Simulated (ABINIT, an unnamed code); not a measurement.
# Quasiparticle gap of Al3BC (P6_3/mmc) in ABINIT

Wanted: ground state, empty states, screening and self-energy for Al3BC (P6_3/mmc).

Calculated with ABINIT 10.8.3; PBEsol and many-body steps on it, plane waves.

## 1. The structure

Symmetry: P6_3/mmc, No. 194, hexagonal system. The conventional cell has a = 3.481 Å, b = 3.481 Å, c = 11.468 Å, α = 90.00°, β = 90.00°, γ = 120.00°. Al has 1 C at 2.00 Å and 3 B at 2.19 Å nearest. Nearest to Al lie 3 C at 2.01 Å. Nearest to B lie 6 Al at 2.19 Å. Nearest to C lie 5 Al at 2.00 to 2.01 Å. Farther neighbours are not listed.

Coordinates:

```cif
data_structure
_symmetry_space_group_name_H-M 'P6_3/mmc'
_symmetry_Int_Tables_number 194
_cell_length_a 3.4812
_cell_length_b 3.4812
_cell_length_c 11.4684
_cell_angle_alpha 90.000
_cell_angle_beta 90.000
_cell_angle_gamma 120.000
_cell_volume 120.36
loop_
_atom_site_label
_atom_site_type_symbol
_atom_site_symmetry_multiplicity
_atom_site_Wyckoff_symbol
_atom_site_fract_x
_atom_site_fract_y
_atom_site_fract_z
_atom_site_occupancy
Al1 Al 4 f 0.66667 0.33333 0.92424 1
Al2 Al 2 b 0.00000 0.00000 0.75000 1
B1 B 2 a 0.00000 0.00000 0.00000 1
C1 C 2 c 0.33333 0.66667 0.25000 1
```

The cell and positions are those that the Materials Project relaxed with its own functionals (PBE, PBE+U or r2SCAN), kept fixed.

## 2. Ground state

This step: ABINIT 10.8.3; DFT, PBEsol, plane waves, norm-conserving pseudopotentials.

The ground-state density comes first.

run.abi

```
acell 3*1.0 Angstrom
rprim 
  3.481176662135 0.000000000017 0.000000000000
  -1.740588331082 3.014787424462 0.000000000000
  0.000000000000 0.000000000000 11.468372060000
ntypat 3
znucl 13 5 6
natom 10
typat 1 1 1 1 1 1 2 2 3 3
xred 
  0.666666666667 0.333333333333 0.924244960000
  0.333333333333 0.666666666667 0.075755040000
  0.333333333333 0.666666666667 0.424244960000
  0.666666666667 0.333333333333 0.575755040000
  0.000000000000 0.000000000000 0.750000000000
  0.000000000000 0.000000000000 0.250000000000
  0.000000000000 0.000000000000 0.000000000000
  0.000000000000 0.000000000000 0.500000000000
  0.333333333333 0.666666666667 0.250000000000
  0.666666666667 0.333333333333 0.750000000000
pp_dirpath "pseudos"
pseudos "Al.upf, B.upf, C.upf"
ecut 37
ngkpt 6 6 2
nshiftk 1
shiftk 0 0 0
kptopt 1
chksymbreak 0
nband 25
occopt 1
tolvrs 1e-10
nstep 60
prtwf 0
optforces 0
optstress 0
indata_prefix "in"
outdata_prefix "out"
tmpdata_prefix "tmp"
```

Command:

```bash
OMP_NUM_THREADS=1 mpirun -n 4 abinit run.abi > log
```

Numbers of over 12 decimals in the logs are rounded to 6 here.

Output:

```text
.Version 10.8.3 of ABINIT. v10.8.2 released Aug 2026.

 Symmetries : space group P6_3/m m c (#194); Bravais hP (primitive hexag.)
================================================================================
 Values of the parameters that define the memory need of the present run
     intxc =       0    ionmov =       0      iscf =       7    lmnmax =       6
     lnmax =       6     mgfft =     120  mpssoang =       3    mqgrid =    5935
     natom =      10  nloc_mem =       1    nspden =       1   nspinor =       1
    nsppol =       1      nsym =      24    n1xccc =    2501    ntypat =       3
    occopt =       1   xclevel =       2
-    mband =          25        mffmem =           1         mkmem =           4
       mpw =        8811          nfft =      192000          nkpt =          14
================================================================================
  Rough estimation (10% accuracy) of disk space for files :
================================================================================

--------------------------------------------------------------------------------
------------- Echo of variables that govern the present computation ------------
--------------------------------------------------------------------------------
 -outvars: echo values of preprocessed input variables --------
            acell      1.8897261259E+00  1.8897261259E+00  1.8897261259E+00 Bohr

      chksymbreak           0
             ecut      3.70000000E+01 Hartree
-          fftalg         312

              ixc     -116133
              kpt      0.00000000E+00  0.00000000E+00  0.00000000E+00
                       1.66666667E-01  0.00000000E+00  0.00000000E+00
                       3.33333333E-01  0.00000000E+00  0.00000000E+00
                       5.00000000E-01  0.00000000E+00  0.00000000E+00
                       1.66666667E-01  1.66666667E-01  0.00000000E+00
                       3.33333333E-01  1.66666667E-01  0.00000000E+00
                       3.33333333E-01  3.33333333E-01  0.00000000E+00
                       0.00000000E+00  0.00000000E+00  5.00000000E-01
                       1.66666667E-01  0.00000000E+00  5.00000000E-01
                       3.33333333E-01  0.00000000E+00  5.00000000E-01
                       5.00000000E-01  0.00000000E+00  5.00000000E-01
[...]
kptrlatt        6    0    0      0    6    0      0    0    2
          kptrlen      3.94708229E+01
P           mkmem           4
            natom          10
            nband          25
            ngfft          40      40     120
             nkpt          14
            nstep          60
             nsym          24
           ntypat           3
              occ      2.000000  2.000000  2.000000  2.000000  2.000000  2.000000
                       2.000000  2.000000  2.000000  2.000000  2.000000  2.000000
                       2.000000  2.000000  2.000000  2.000000  0.000000  0.000000
                       0.000000  0.000000  0.000000  0.000000  0.000000  0.000000
                       0.000000
        optforces           0
        optstress           0
            prtwf           0
            rprim      3.4811766621E+00  1.7000000000E-11  0.0000000000E+00
[...]
spgroup         194

           tolvrs      1.00000000E-10

             xred      6.6666666667E-01  3.3333333333E-01  9.2424496000E-01
[...]
znucl       13.00000    5.00000    6.00000

================================================================================

 chkinp: Checking input parameters for consistency.

================================================================================
== DATASET  1 ==================================================================
-   mpi_nproc: 4, omp_nthreads: 1 (-1 if OMP is not activated)

--- !DatasetInfo
iteration_state: {dtset: 1, }
dimensions: {natom: 10, nkpt: 14, mband: 25, nsppol: 1, nspinor: 1, nspden: 1, mpw: 8811, }
cutoff_energies: {ecut:  37.0, pawecutdg:  -1.0, }
electrons: {nelect:   3.20000000E+01, charge:   0.00000000E+00, occopt:   1.00000000E+00, tsmear:   1.00000000E-02, }

 Real(R)+Recip(G) space primitive vectors, cartesian coordinates (Bohr,Bohr^-1):
 R(1)=  6.5784705  0.0000000  0.0000000  G(1)=  0.1520110  0.0877636  0.0000000
 R(2)= -3.2892352  5.6971226  0.0000000  G(2)=  0.0000000  0.1755272  0.0000000
 R(3)=  0.0000000  0.0000000 21.6720823  G(3)=  0.0000000  0.0000000  0.0461423
 Unit cell volume ucvol=  8.1223394E+02 bohr^3
 Angles (23,13,12)=  9.00000000E+01  9.00000000E+01  1.20000000E+02 degrees

 getcut: wavevector=  0.0000  0.0000  0.0000  ngfft=  40  40 120
         ecut(hartree)=     37.000   => boxcut(ratio)=   2.02216

--- Pseudopotential description ------------------------------------------------
- Al Generated using ONCVPSP code by D. R. Hamann
- 13.00000   3.00000  180301                  znucl, zion, pspdat
12 -116133 2 -1 1876                          pspcod,pspxc,lmax,lloc,mmax
     nproj     2     2     2
  pspatm : epsatm=    0.68509285
         --- l  ekb(1:nproj) -->
[...]
pspatm: atomic psp has been read  and splines computed

- B Generated using ONCVPSP code by D. R. Hamann
-  5.00000   3.00000  180301                  znucl, zion, pspdat
12 -116133 1 -1 1534                          pspcod,pspxc,lmax,lloc,mmax
     nproj     2     2     0
  pspatm : epsatm=    3.20154509
         --- l  ekb(1:nproj) -->
[...]
pspatm: atomic psp has been read  and splines computed

- C Generated using ONCVPSP code by D. R. Hamann
-  6.00000   4.00000  180301                  znucl, zion, pspdat
12 -116133 1 -1 1248                          pspcod,pspxc,lmax,lloc,mmax
     nproj     2     2     0
  pspatm : epsatm=    4.34909242
         --- l  ekb(1:nproj) -->
[...]
pspatm: atomic psp has been read  and splines computed

   6.14778627E+02                                ecore*ucvol(ha*bohr**3)
--------------------------------------------------------------------------------

_setup2: Arith. and geom. avg. npw (full set) are    8729.736    8729.704

================================================================================

--- !BeginCycle
iteration_state: {dtset: 1, }
solver: {iscf: 7, nstep: 60, nline: 4, wfoptalg: 0, }
tolerances: {tolvrs: 1.00E-10, }

     iter   Etot(hartree)      deltaE(h)  residm     vres2
 ETOT  1  -31.373909254927    -3.137E+01 4.383E-02 2.137E+03
 ETOT  2  -31.641805734382    -2.679E-01 2.389E-02 1.205E+03
 ETOT  3  -31.832700357595    -1.909E-01 5.975E-03 2.055E+01
 ETOT  4  -31.836003080589    -3.303E-03 3.286E-03 3.074E+00
 ETOT  5  -31.836194301587    -1.912E-04 8.034E-04 2.838E-02
 ETOT  6  -31.836196951478    -2.650E-06 3.341E-04 6.809E-03
 ETOT  7  -31.836197499363    -5.479E-07 2.741E-04 2.068E-05
 ETOT  8  -31.836197503587    -4.224E-09 1.277E-04 1.487E-06
 ETOT  9  -31.836197503683    -9.672E-11 1.081E-04 1.681E-09
 ETOT 10  -31.836197503685    -1.190E-12 5.835E-05 3.213E-11

 At SCF step   10       vres2   =  3.21E-11 < tolvrs=  1.00E-10 =>converged.

--- !ResultsGS
iteration_state: {dtset: 1, }
comment   : Summary of ground state results
lattice_vectors:
- [  6.5784705,   0.0000000,   0.0000000, ]
- [ -3.2892352,   5.6971226,   0.0000000, ]
- [  0.0000000,   0.0000000,  21.6720823, ]
lattice_lengths: [   6.57847,    6.57847,   21.67208, ]
lattice_angles: [ 90.000,  90.000, 120.000, ] # degrees, (23, 13, 12)
lattice_volume:   8.1223394E+02
convergence: {deltae: -1.190E-12, res2:  3.213E-11, residm:  5.835E-05, diffor:  0.000E+00, }
etotal    :  -3.18361975E+01
entropy   :   0.00000000E+00
fermie    :   2.93545183E-01
cartesian_stress_tensor: null
pressure_GPa: null
xred      :
- [  6.6667E-01,   3.3333E-01,   9.2424E-01, Al]
- [  3.3333E-01,   6.6667E-01,   7.5755E-02, Al]
- [  3.3333E-01,   6.6667E-01,   4.2424E-01, Al]
- [  6.6667E-01,   3.3333E-01,   5.7576E-01, Al]
- [  0.0000E+00,   0.0000E+00,   7.5000E-01, Al]
- [  0.0000E+00,   0.0000E+00,   2.5000E-01, Al]
- [  0.0000E+00,   0.0000E+00,   0.0000E+00,  B]
- [  0.0000E+00,   0.0000E+00,   5.0000E-01,  B]
- [  3.3333E-01,   6.6667E-01,   2.5000E-01,  C]
- [  6.6667E-01,   3.3333E-01,   7.5000E-01,  C]
cartesian_forces: null
force_length_stats: {min: null, max: null, mean: null, }

 Integrated electronic density in atomic spheres:
 ------------------------------------------------
 Atom  Sphere_radius  Integrated_density
[...]
================================================================================

 ----iterations are completed or convergence reached----

 Mean square residual over all n,k,spin=   71.230E-08; max=  58.350E-06
 reduced coordinates (array xred) for   10 atoms
[...]
0.000000000000      0.000000000000      0.250000000000
       0.000000000000      0.000000000000      0.000000000000
       0.000000000000      0.000000000000      0.500000000000
       0.333333333333      0.666666666667      0.250000000000
       0.666666666667      0.333333333333      0.750000000000
 rms dE/dt=  0.0000E+00; max dE/dt=  0.0000E+00; dE/dt below (all hartree)
    1       0.000000000000      0.000000000000      0.000000000000
    2       0.000000000000      0.000000000000      0.000000000000
    3       0.000000000000      0.000000000000      0.000000000000
    4       0.000000000000      0.000000000000      0.000000000000
    5       0.000000000000      0.000000000000      0.000000000000
    6       0.000000000000      0.000000000000      0.000000000000
    7       0.000000000000      0.000000000000      0.000000000000
    8       0.000000000000      0.000000000000      0.000000000000
    9       0.000000000000      0.000000000000      0.000000000000
   10       0.000000000000      0.000000000000      0.000000000000

 cartesian coordinates (angstrom) at end:
[...]
6      0.000000     0.000000     2.867093
    7      0.000000     0.000000     0.000000
    8      0.000000     0.000000     5.734186
    9     -9.67e-12     2.009858     2.867093
   10      1.740588     1.004929     8.601279
 length scales=  1.889726125908  1.889726125908  1.889726125908 bohr
              =  1.000000000000  1.000000000000  1.000000000000 angstroms
 prteigrs : about to open file out_EIG
 Fermi (or HOMO) energy (hartree) =   0.29355   Average Vxc (hartree)=  -0.38531
 Eigenvalues (hartree) for nkpt=  14  k points:
 kpt#   1, nband= 25, wtk=  0.01389, kpt=  0.0000  0.0000  0.0000 (reduced coord)
  -0.21121   -0.19755   -0.13511   -0.08729    0.00253    0.11062    0.14653    0.21120
   0.21120    0.21288    0.21288    0.27080    0.28866    0.28866    0.29355    0.29355
   0.35271    0.42115    0.43645    0.43645    0.44296    0.44584    0.44584    0.49233
   0.50911
 prteigrs : prtvol=0 or 1, do not print more k-points.

--- !EnergyTerms
iteration_state     : {dtset: 1, }
comment             : Components of total free energy in Hartree
kinetic             :  1.79113137695825E+01
hartree             :  4.00306785598984E+00
xc                  : -1.34117534248033E+01
Ewald energy        : -3.23175126535286E+01
psp_core            :  7.56898468262311E-01
local_psp           : -1.08032906522912E+01
non_local_psp       :  2.02507913310385E+00
total_energy        : -3.18361975036846E+01
total_energy_eV     : -8.66307066876099E+02
band_energy         :  2.74885921183195E+00

== END DATASET(S) ==============================================================
================================================================================

 -outvars: echo values of variables after computation  --------
           etotal     -3.1836197504E+01
            nband          25
             nkpt          14
          spgroup         194
 [... the other variables as echoed above ...]

 Calculation completed.
```

Wall time 40 s (4 MPI ranks of Arm Neoverse V1, shared host); peak memory 0.47 GiB.

Numbers from this step:

| Item | Value |
| --- | --- |
| total energy | -866.3071 eV |
| gap | 0.3706 eV |
| k of the valence top | 0, 0, 0 |
| k of the conduction bottom | 0.5, 0, 0 |
| least direct gap | 1.610 eV |

The gap is indirect, with the least direct gap 1.24 eV higher.

[end of part 1 of 3]

[Paths, hosts, dates, memory and timing lines, banners, echoed tables and standing remarks are left out of the program output.]

[Logs are printed without paths, hosts, clocks, repeated set-up lines and the standing remarks that a program may print on its own settings, such as how far it seeks lower states.]

[Runs of the session that timed out or met a known fault of the program may be left out.]

[Hosts, paths, dates, database ids (printed as entryN), source tags and the programs' standing remarks are cut or masked in the printed files.]

[G0W0 gaps are taken among the corrected bands and points alone; a level outside them can change the order at an edge.]

[Where the unnamed code stands beside ABINIT at settings called matched, ABINIT's density can come from a denser mesh and the files from another edition; pairs whose starting gaps differed by over 0.03 eV were left out, so agreement reads better than it is.]
